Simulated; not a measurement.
Records of electronic-structure calculations.

```xyz
5
Lattice="4.596 0.000 0.000 -2.298 3.980 0.000 0.000 0.000 7.273" Properties=species:S:1:pos:R:3 pbc="T T T" subject="Quasi-harmonic thermodynamics of Mg3Sb2 (P-3m1)" method="DFT PBE, scalar-relativistic, plane waves, PAW; PAW set soft_1" program="unnamed code" settings_of_one_run="cutoff 487.2 eV, 10×10×6 k-mesh, Gaussian occupations, smearing width 0.01 eV, search for lower states off, highest temperature 800 K, menu sort level, 2×2×1 q-mesh, PAW set soft 1" cost="4 runs, 46 min in all on 8 threads of Arm Neoverse V2, shared host (the runs of this entry)" notes="The database entry behind the starting cell differs from later determinations by our own check (about 0.5 % long). The program’s warnings: thermal expansion settings. Between 298.15 and 650 K the bulk modulus falls by 43 % and the Grüneisen parameter grows; in this range the quasi-harmonic approximation, which lacks anharmonicity at fixed volume, tends to overshoot. The program warned that the phonons of some cells were interpolated without the dipole term." settings_of_these_figures="PBE, 487.2 eV, k 10×10×6, q 2×2×1" volume_expansion_coefficient_at_298_k="74.28 1e-6/K" c_p_at_298_k="24.80 J/mol-atom/K" entropy_at_298_k="39.33 J/mol-atom/K" isothermal_bulk_modulus_at_298_k="35.31 GPa" grueneisen_parameter_at_298_k="1.800" volume_at_298_k="27.18 Å³/atom" principal_linear_expansion_coefficients_at_298_k="22.12, 22.12, 30.03 1e-6/K"
Mg    0.000    2.653    4.598
Mg    2.298    1.327    2.675
Mg    0.000    0.000    0.000
Sb    0.000    2.653    1.642
Sb    2.298    1.327    5.631
```

[Logs are printed without paths, hosts, clocks, repeated set-up lines and the standing remarks that a program may print on its own settings, such as how far it seeks lower states.]

[Hosts, paths, dates, database ids (printed as entryN), source tags and the programs' standing remarks are cut or masked in the printed files.]

[A step with changed settings may run another functional than the one named; its input shows which.]
